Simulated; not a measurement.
**MnF2: which magnetic order is lowest**

Does MnF2 prefer parallel or opposed moments?

Main program and level: unnamed code; PBEsol with U = 4 eV on Mn d; plane-wave spin-polarised DFT, collinear, default PAW files, self-consistent single point.

Most raw output is cut from this account.

In doubt: warnings of the run leave room for a lower electronic state (step 2), so energies may not be the lowest and differences between runs may mislead.

### Step 1. Set-up

Symmetry: P4_2/mnm, No. 136, tetragonal system. The conventional cell has a = 4.874 Å, b = 4.874 Å, c = 3.311 Å, α = 90.00°, β = 90.00°, γ = 90.00°. Nearest to Mn lie 6 F at 2.10 to 2.13 Å. Nearest to F lie 3 Mn at 2.10 to 2.13 Å. Farther neighbours and most contacts between anions are not listed.

### Step 2. Order 1, typed as ferro ++

A self-consistent run from these starting moments shows which magnetic state they lead to.

All moments start parallel, the simplest order.

Input file input.yaml:

```yaml
crystal:
  lattice:
    - [4.8738, 0.0, 0.0]
    - [0.0, 4.8738, 0.0]
    - [0.0, 0.0, 3.3107]
  atoms:
    - { symbol: Mn, position: [0.0, 0.0, 0.0], spin: 4.5 }
    - { symbol: Mn, position: [0.5, 0.5, 0.5], spin: 4.5 }
    - { symbol: F, position: [0.3053, 0.3053, 0.0] }
    - { symbol: F, position: [0.1947, 0.8053, 0.5] }
    - { symbol: F, position: [0.6947, 0.6947, 0.0] }
    - { symbol: F, position: [0.8053, 0.1947, 0.5] }
magnetization:
  spin_polarized: true
kpoints:
  mp_grid: { grid: [6, 6, 10] }
hamiltonian:
  xc: pbesol
  hubbard: { sites: [{ species: Mn, l: d, u_eff: 4.0 }] }
scf:
  occupations: { method: fermi_dirac, width: 0.02 }
checkpoint:
  write: ground.run
  compress: false
  write_wavefunctions: false
  write_every: 100000
```

On the command line:

```sh
> dft run input.yaml --threads 4 --pin off --max-ram 15360MiB --backend cpu --events-out ev --progress --plain --runs-dir out
```

It took 6.8 s on 4 threads of Arm Neoverse V2, shared host; peak memory 0.62 GiB.

Site moment by atom:

| atom | site moment (μB) |
| --- | --- |
| Mn1 | 4.23 |
| Mn2 | 4.23 |
| F3 | 0.07 |
| F4 | 0.07 |
| F5 | 0.07 |
| F6 | 0.07 |

The run ends ferromagnetic, with moments up to 4.23 μB.

### Step 3. Order 2, typed as antiferro +−

Now an order with opposed moments, at the same cutoff and smearing.

To compare like with like, the orbital state of the lowest run so far is carried over.

Input file input.yaml:

```yaml
crystal:
  lattice:
    - [4.8738, 0.0, 0.0]
    - [0.0, 4.8738, 0.0]
    - [0.0, 0.0, 3.3107]
  atoms:
    - { symbol: Mn, position: [0.0, 0.0, 0.0], spin: 4.5 }
    - { symbol: Mn, position: [0.5, 0.5, 0.5], spin: -4.5 }
    - { symbol: F, position: [0.3053, 0.3053, 0.0] }
    - { symbol: F, position: [0.1947, 0.8053, 0.5] }
    - { symbol: F, position: [0.6947, 0.6947, 0.0] }
    - { symbol: F, position: [0.8053, 0.1947, 0.5] }
magnetization:
  spin_polarized: true
kpoints:
  mp_grid: { grid: [6, 6, 10] }
hamiltonian:
  xc: pbesol
  hubbard:
    occupation_matrices:
      a0_more:
        matrix:
          - [0.9973, 0.0, 0.0, 0.0, 0.0012]
          - [0.0, 0.9971, 0.0009, 0.0, 0.0]
          - [0.0, 0.0009, 0.9971, 0.0, 0.0]
          - [0.0, 0.0, 0.0, 0.998, 0.0]
          - [0.0012, 0.0, 0.0, 0.0, 0.996]
      a0_less:
        matrix:
          - [0.0369, 0.0, 0.0, 0.0, -0.0249]
          - [0.0, 0.0447, -0.0214, 0.0, 0.0]
          - [0.0, -0.0214, 0.0447, 0.0, 0.0]
          - [0.0, 0.0, 0.0, 0.0213, 0.0]
          - [-0.0249, 0.0, 0.0, 0.0, 0.0509]
      a1_more:
        matrix:
          - [0.9973, 0.0, 0.0, 0.0, -0.0012]
          - [0.0, 0.9971, -0.0009, 0.0, 0.0]
          - [0.0, -0.0009, 0.9971, 0.0, 0.0]
          - [0.0, 0.0, 0.0, 0.998, 0.0]
          - [-0.0012, 0.0, 0.0, 0.0, 0.996]
      a1_less:
        matrix:
          - [0.0369, 0.0, 0.0, 0.0, 0.0249]
          - [0.0, 0.0447, 0.0214, 0.0, 0.0]
          - [0.0, 0.0214, 0.0447, 0.0, 0.0]
          - [0.0, 0.0, 0.0, 0.0213, 0.0]
          - [0.0249, 0.0, 0.0, 0.0, 0.0509]
    sites:
      - { site: 0, l: d, u_eff: 4.0, starting_ns: [{ spin: up, occupation_matrix: a0_more }, { spin: down, occupation_matrix: a0_less }] }
      - { site: 1, l: d, u_eff: 4.0, starting_ns: [{ spin: up, occupation_matrix: a1_less }, { spin: down, occupation_matrix: a1_more }] }
scf:
  occupations: { method: fermi_dirac, width: 0.02 }
  lower_state_search: "off"
checkpoint:
  write: ground.run
  compress: false
  write_wavefunctions: false
  write_every: 100000
```

Elapsed: 7.9 s, on 4 threads; peak memory 0.69 GiB.

Site moment by atom:

| atom | site moment (μB) |
| --- | --- |
| Mn1 | 4.21 |
| Mn2 | -4.21 |
| F3 | -0.02 |
| F4 | 0.02 |
| F5 | -0.02 |
| F6 | 0.02 |

The run ends antiferromagnetic, with moments up to 4.21 μB, 6.20 meV an atom below the first run in free energy.

### Step 4. Run 3 (antiferro q=(1/2,1/2,1/2) +−+−)

Wavevectors q are in fractions of the reciprocal vectors of the first cell as typed.

To compare like with like, the orbital state of the lowest run so far is carried over.

The cell is doubled to 12 atoms to hold this order.

Input file input.yaml:

```yaml
crystal:
  lattice:
    - [9.7476, 0.0, 0.0]
    - [4.8738, 4.8738, 0.0]
    - [4.8738, 0.0, 3.3107]
  atoms:
    - { symbol: Mn, position: [0.0, 0.0, 0.0], spin: 4.5 }
    - { symbol: Mn, position: [0.5, 0.0, 0.0], spin: -4.5 }
    - { symbol: Mn, position: [0.75, 0.5, 0.5], spin: 4.5 }
    - { symbol: Mn, position: [0.25, 0.5, 0.5], spin: -4.5 }
    - { symbol: F, position: [0.0, 0.3053, 0.0] }
    - { symbol: F, position: [0.5, 0.3053, 0.0] }
    - { symbol: F, position: [0.4447, 0.8053, 0.5] }
    - { symbol: F, position: [0.9447, 0.8053, 0.5] }
    - { symbol: F, position: [0.0, 0.6947, 0.0] }
    - { symbol: F, position: [0.5, 0.6947, 0.0] }
    - { symbol: F, position: [0.0553, 0.1947, 0.5] }
    - { symbol: F, position: [0.5553, 0.1947, 0.5] }
magnetization:
  spin_polarized: true
kpoints:
  mp_grid: { grid: [6, 6, 12] }
hamiltonian:
  xc: pbesol
  hubbard:
    occupation_matrices:
      a0_more:
        matrix:
          - [0.9969, 0.0, 0.0, 0.0, 0.0016]
          - [0.0, 0.9969, 0.0011, 0.0, 0.0]
          - [0.0, 0.0011, 0.9969, 0.0, 0.0]
          - [0.0, 0.0, 0.0, 0.998, 0.0]
          - [0.0016, 0.0, 0.0, 0.0, 0.9956]
      a0_less:
        matrix:
          - [0.04, 0.0, 0.0, 0.0, -0.0262]
          - [0.0, 0.0466, -0.0213, 0.0, 0.0]
          - [0.0, -0.0213, 0.0466, 0.0, 0.0]
          - [0.0, 0.0, 0.0, 0.0218, 0.0]
          - [-0.0262, 0.0, 0.0, 0.0, 0.0526]
      a1_more:
        matrix:
          - [0.9969, 0.0, 0.0, 0.0, -0.0016]
          - [0.0, 0.9969, -0.0011, 0.0, 0.0]
          - [0.0, -0.0011, 0.9969, 0.0, 0.0]
          - [0.0, 0.0, 0.0, 0.998, 0.0]
          - [-0.0016, 0.0, 0.0, 0.0, 0.9956]
      a1_less:
        matrix:
          - [0.04, 0.0, 0.0, 0.0, 0.0262]
          - [0.0, 0.0466, 0.0213, 0.0, 0.0]
          - [0.0, 0.0213, 0.0466, 0.0, 0.0]
          - [0.0, 0.0, 0.0, 0.0218, 0.0]
          - [0.0262, 0.0, 0.0, 0.0, 0.0526]
    sites:
      - { site: 0, l: d, u_eff: 4.0, starting_ns: [{ spin: up, occupation_matrix: a0_more }, { spin: down, occupation_matrix: a0_less }] }
      - { site: 1, l: d, u_eff: 4.0, starting_ns: [{ spin: up, occupation_matrix: a0_less }, { spin: down, occupation_matrix: a0_more }] }
      - { site: 2, l: d, u_eff: 4.0, starting_ns: [{ spin: up, occupation_matrix: a1_more }, { spin: down, occupation_matrix: a1_less }] }
      - { site: 3, l: d, u_eff: 4.0, starting_ns: [{ spin: up, occupation_matrix: a1_less }, { spin: down, occupation_matrix: a1_more }] }
scf:
  occupations: { method: fermi_dirac, width: 0.02 }
  lower_state_search: "off"
checkpoint:
  write: ground.run
  compress: false
  write_wavefunctions: false
  write_every: 100000
```

It took 23 s on 4 threads; peak memory 1.3 GiB; 87 s of CPU time.

Site moment by atom:

| atom | site moment (μB) |
| --- | --- |
| Mn1 | 4.22 |
| Mn2 | -4.22 |
| Mn3 | 4.22 |
| Mn4 | -4.22 |
| F5 | 0.02 |
| F6 | -0.02 |
| F7 | 0.02 |
| F8 | -0.02 |
| F9 | 0.02 |
| F10 | -0.02 |
| F11 | 0.02 |
| F12 | -0.02 |

The run ends antiferromagnetic, with moments up to 4.22 μB, 2.93 meV an atom below the first run in free energy.

### Step 5. Order 4, typed as antiferro q=(0,1/2,0) +−+−

The shells start from the occupation matrices of the lowest run so far, in the hope that the orders share one orbital state.

This order needs a doubled cell of 12 atoms.

This run holds the same structure in another cell (a 9.748 → 4.874 Å, b 6.893 → 9.748 Å, c 5.892 → 3.311 Å, α 54.2 → 90.0°, β 34.2 → 90.0°, γ 45.0 → 90.0°).

input.yaml, the sections that differ from step 4:

```yaml
crystal:
  lattice:
    - [4.8738, 0.0, 0.0]
    - [0.0, 9.7476, 0.0]
    - [0.0, 0.0, 3.3107]
  atoms:
    - { symbol: Mn, position: [0.0, 0.0, 0.0], spin: 4.5 }
    - { symbol: Mn, position: [0.0, 0.5, 0.0], spin: -4.5 }
    - { symbol: Mn, position: [0.5, 0.25, 0.5], spin: 4.5 }
    - { symbol: Mn, position: [0.5, 0.75, 0.5], spin: -4.5 }
    - { symbol: F, position: [0.3053, 0.15265, 0.0] }
    - { symbol: F, position: [0.3053, 0.65265, 0.0] }
    - { symbol: F, position: [0.1947, 0.40265, 0.5] }
    - { symbol: F, position: [0.1947, 0.90265, 0.5] }
    - { symbol: F, position: [0.6947, 0.34735, 0.0] }
    - { symbol: F, position: [0.6947, 0.84735, 0.0] }
    - { symbol: F, position: [0.8053, 0.09735, 0.5] }
    - { symbol: F, position: [0.8053, 0.59735, 0.5] }
kpoints:
  mp_grid: { grid: [6, 3, 10] }
# magnetization, hamiltonian, scf, checkpoint: as in step 4
```

Run time: 22 s. Hardware: 4 threads; peak memory 1.1 GiB.

The run ends antiferromagnetic, with moments up to 4.22 μB, 3.22 meV an atom below the first run in free energy.

### Step 6. Start 5: antiferro q=(0,1/2,1/2) +−+−

To compare like with like, the orbital state of the lowest run so far is carried over.

This order needs a doubled cell of 12 atoms.

This run holds the same structure in another cell (c 3.311 → 5.892 Å, α 90.0 → 34.2°).

input.yaml, as its differences from that of step 5:

```diff
@@ -4,3 +4,3 @@
     - [0.0, 9.7476, 0.0]
-    - [0.0, 0.0, 3.3107]
+    - [0.0, 4.8738, 3.3107]
   atoms:
@@ -8,12 +8,12 @@
     - { symbol: Mn, position: [0.0, 0.5, 0.0], spin: -4.5 }
-    - { symbol: Mn, position: [0.5, 0.25, 0.5], spin: 4.5 }
-    - { symbol: Mn, position: [0.5, 0.75, 0.5], spin: -4.5 }
+    - { symbol: Mn, position: [0.5, 0.0, 0.5], spin: 4.5 }
+    - { symbol: Mn, position: [0.5, 0.5, 0.5], spin: -4.5 }
     - { symbol: F, position: [0.3053, 0.15265, 0.0] }
     - { symbol: F, position: [0.3053, 0.65265, 0.0] }
-    - { symbol: F, position: [0.1947, 0.40265, 0.5] }
-    - { symbol: F, position: [0.1947, 0.90265, 0.5] }
+    - { symbol: F, position: [0.1947, 0.15265, 0.5] }
+    - { symbol: F, position: [0.1947, 0.65265, 0.5] }
     - { symbol: F, position: [0.6947, 0.34735, 0.0] }
     - { symbol: F, position: [0.6947, 0.84735, 0.0] }
-    - { symbol: F, position: [0.8053, 0.09735, 0.5] }
-    - { symbol: F, position: [0.8053, 0.59735, 0.5] }
+    - { symbol: F, position: [0.8053, 0.84735, 0.5] }
+    - { symbol: F, position: [0.8053, 0.34735, 0.5] }
 magnetization:
@@ -21,3 +21,3 @@
 kpoints:
-  mp_grid: { grid: [6, 3, 10] }
+  mp_grid: { grid: [6, 6, 9] }
 hamiltonian:
```

Run time: 24 s. Hardware: 4 threads; peak memory 2.1 GiB; 93 s of CPU time.

The run ends antiferromagnetic, with moments up to 4.22 μB, 3.00 meV an atom below the first run in free energy.

### Step 7. Order 6, typed as antiferro q=(0,0,1/2) +−+−

To compare like with like, the orbital state of the lowest run so far is carried over.

The cell is doubled to 12 atoms to hold this order.

This run holds the same structure in another cell (b 9.748 → 4.874 Å, c 5.892 → 6.621 Å, α 34.2 → 90.0°).

input.yaml, the sections that differ from step 6:

```yaml
crystal:
  lattice:
    - [4.8738, 0.0, 0.0]
    - [0.0, 4.8738, 0.0]
    - [0.0, 0.0, 6.6214]
  atoms:
    - { symbol: Mn, position: [0.0, 0.0, 0.0], spin: 4.5 }
    - { symbol: Mn, position: [0.0, 0.0, 0.5], spin: -4.5 }
    - { symbol: Mn, position: [0.5, 0.5, 0.25], spin: 4.5 }
    - { symbol: Mn, position: [0.5, 0.5, 0.75], spin: -4.5 }
    - { symbol: F, position: [0.3053, 0.3053, 0.0] }
    - { symbol: F, position: [0.3053, 0.3053, 0.5] }
    - { symbol: F, position: [0.1947, 0.8053, 0.25] }
    - { symbol: F, position: [0.1947, 0.8053, 0.75] }
    - { symbol: F, position: [0.6947, 0.6947, 0.0] }
    - { symbol: F, position: [0.6947, 0.6947, 0.5] }
    - { symbol: F, position: [0.8053, 0.1947, 0.25] }
    - { symbol: F, position: [0.8053, 0.1947, 0.75] }
kpoints:
  mp_grid: { grid: [6, 6, 5] }
# magnetization, hamiltonian, scf, checkpoint: as in step 6
```

Elapsed: 24 s, on 4 threads; peak memory 0.98 GiB.

The run ends antiferromagnetic, with moments up to 4.22 μB, 3.02 meV an atom below the first run in free energy.

### Step 8. Run 7 (ferro ++)

The same order again, its shells started from the orbital state of the lowest run.

Input file input.yaml:

```yaml
crystal:
  lattice:
    - [4.8738, 0.0, 0.0]
    - [0.0, 4.8738, 0.0]
    - [0.0, 0.0, 3.3107]
  atoms:
    - { symbol: Mn, position: [0.0, 0.0, 0.0], spin: 4.5 }
    - { symbol: Mn, position: [0.5, 0.5, 0.5], spin: 4.5 }
    - { symbol: F, position: [0.3053, 0.3053, 0.0] }
    - { symbol: F, position: [0.1947, 0.8053, 0.5] }
    - { symbol: F, position: [0.6947, 0.6947, 0.0] }
    - { symbol: F, position: [0.8053, 0.1947, 0.5] }
magnetization:
  spin_polarized: true
kpoints:
  mp_grid: { grid: [6, 6, 10] }
hamiltonian:
  xc: pbesol
  hubbard:
    occupation_matrices:
      a0_more:
        matrix:
          - [0.9969, 0.0, 0.0, 0.0, 0.0016]
          - [0.0, 0.9969, 0.0011, 0.0, 0.0]
          - [0.0, 0.0011, 0.9969, 0.0, 0.0]
          - [0.0, 0.0, 0.0, 0.998, 0.0]
          - [0.0016, 0.0, 0.0, 0.0, 0.9956]
      a0_less:
        matrix:
          - [0.04, 0.0, 0.0, 0.0, -0.0262]
          - [0.0, 0.0466, -0.0213, 0.0, 0.0]
          - [0.0, -0.0213, 0.0466, 0.0, 0.0]
          - [0.0, 0.0, 0.0, 0.0218, 0.0]
          - [-0.0262, 0.0, 0.0, 0.0, 0.0526]
      a1_more:
        matrix:
          - [0.9969, 0.0, 0.0, 0.0, -0.0016]
          - [0.0, 0.9969, -0.0011, 0.0, 0.0]
          - [0.0, -0.0011, 0.9969, 0.0, 0.0]
          - [0.0, 0.0, 0.0, 0.998, 0.0]
          - [-0.0016, 0.0, 0.0, 0.0, 0.9956]
      a1_less:
        matrix:
          - [0.04, 0.0, 0.0, 0.0, 0.0262]
          - [0.0, 0.0466, 0.0213, 0.0, 0.0]
          - [0.0, 0.0213, 0.0466, 0.0, 0.0]
          - [0.0, 0.0, 0.0, 0.0218, 0.0]
          - [0.0262, 0.0, 0.0, 0.0, 0.0526]
    sites:
      - { site: 0, l: d, u_eff: 4.0, starting_ns: [{ spin: up, occupation_matrix: a0_more }, { spin: down, occupation_matrix: a0_less }] }
      - { site: 1, l: d, u_eff: 4.0, starting_ns: [{ spin: up, occupation_matrix: a1_more }, { spin: down, occupation_matrix: a1_less }] }
scf:
  occupations: { method: fermi_dirac, width: 0.02 }
  lower_state_search: "off"
checkpoint:
  write: ground.run
  compress: false
  write_wavefunctions: false
  write_every: 100000
```

It took 6.2 s on 4 threads; peak memory 0.6 GiB; 23 s of CPU time.

The run ends ferromagnetic, with moments up to 4.23 μB.

It ends on the same state as the earlier run of this order.

### Step 9. Ranking

Lowest of the starts tried; no proof of the ground state. Ranking, by row:

| typed order | final state | order kept | energy over the lowest (meV an atom) | energy (meV a magnetic atom) | largest moment (μB) | net moment (μB a cell) | atoms |
| --- | --- | --- | --- | --- | --- | --- | --- |
| antiferro +- | antiferromagnetic | yes | 0 | 0 | 4.215 | 0 | 6 |
| antiferro q=(0,1/2,0) +-+- | antiferromagnetic | yes | 2.972 | 8.917 | 4.221 | 0 | 12 |
| antiferro q=(0,0,1/2) +-+- | antiferromagnetic | yes | 3.179 | 9.537 | 4.219 | 0 | 12 |
| antiferro q=(0,1/2,1/2) +-+- | antiferromagnetic | yes | 3.192 | 9.577 | 4.219 | 0 | 12 |
| antiferro q=(1/2,1/2,1/2) +-+- | antiferromagnetic | yes | 3.264 | 9.791 | 4.22 | 0 | 12 |
| ferro ++ | ferromagnetic | yes | 6.196 | 18.59 | 4.228 | 10 | 6 |

### Step 10. Check by the couplings

Couplings from a run on the lowest state (constrained moments), for some of the shells:

| pair | distance (Å) | mean J (meV) | range within the shell (meV) |
| --- | --- | --- | --- |
| Mn–Mn | 3.31 | 0.566 | 0 |
| Mn–Mn | 3.82 | -1.50 | 0 |
| Mn–Mn | 4.87 | 0.00478 | 0 |
| Mn–Mn | 5.89 | -0.0162 | 0 |
| Mn–Mn | 6.04 | 0.00525 | 0 |
| Mn–Mn | 6.62 | -0.0191 | 0 |
| Mn–Mn | 6.89 | -0.0114 | 0.023 |
| Mn–Mn | 7.65 | 0.00313 | 0 |

With E = −Σ J e·e over ordered pairs, summed pair by pair out to 11.47 Å, the orders cost (meV a magnetic atom):

| typed order | self-consistent | from the couplings |
| --- | --- | --- |
| antiferro +- | 0.0 | 0.0 |
| antiferro q=(0,1/2,0) +-+- | 8.9 | 11.8 |
| antiferro q=(0,0,1/2) +-+- | 9.5 | 14.0 |
| antiferro q=(0,1/2,1/2) +-+- | 9.6 | 14.0 |
| antiferro q=(1/2,1/2,1/2) +-+- | 9.8 | 14.3 |
| ferro ++ | 18.6 | 23.9 |

### Step 11. Summary of results

```
lowest state found                : antiferromagnetic (typed antiferro +−)
largest site moment in that state : 4.21 μB
net moment a cell in that state   : 0 μB
next state                        : antiferromagnetic, 8.92 meV a magnetic atom higher
```

**Reading.** Of the runs that finished, the antiferromagnetic state from the start «antiferro +−» lies lowest, with moments up to 4.21 μB, 8.9 meV a magnetic atom below the next, another antiferromagnetic state. The moments on Mn change by no more than 1 % between the orders, so they keep their size. The couplings rank the orders as the self-consistent runs do; the largest miss is 5.30 meV, on an order at 18.6 meV.

**Limits.** The k meshes of the cells are not all equivalent, which blurs small differences. Only the starts of this study were tried, which is no proof of the ground state: further patterns and wavevectors are not in the ranking. The cell is a database entry; whether it is the phase that this substance takes at low temperature was not checked, so the results belong to this structure alone. The program's own search for lower states was off in the run that this rests on.

[Logs and program files are shortened in this print: banners, set-up blocks, solver, clock and traceback lines can be left out without a mark of their own.]

[Logs are printed without paths, hosts, clocks, repeated set-up lines and the standing remarks that a program may print on its own settings, such as how far it seeks lower states.]

[Hosts, paths, dates, database ids (printed as entryN), source tags and the programs' standing remarks are cut or masked in the printed files.]

[Where a cell is said to come from a database of computed structures, the database is the Materials Project.]
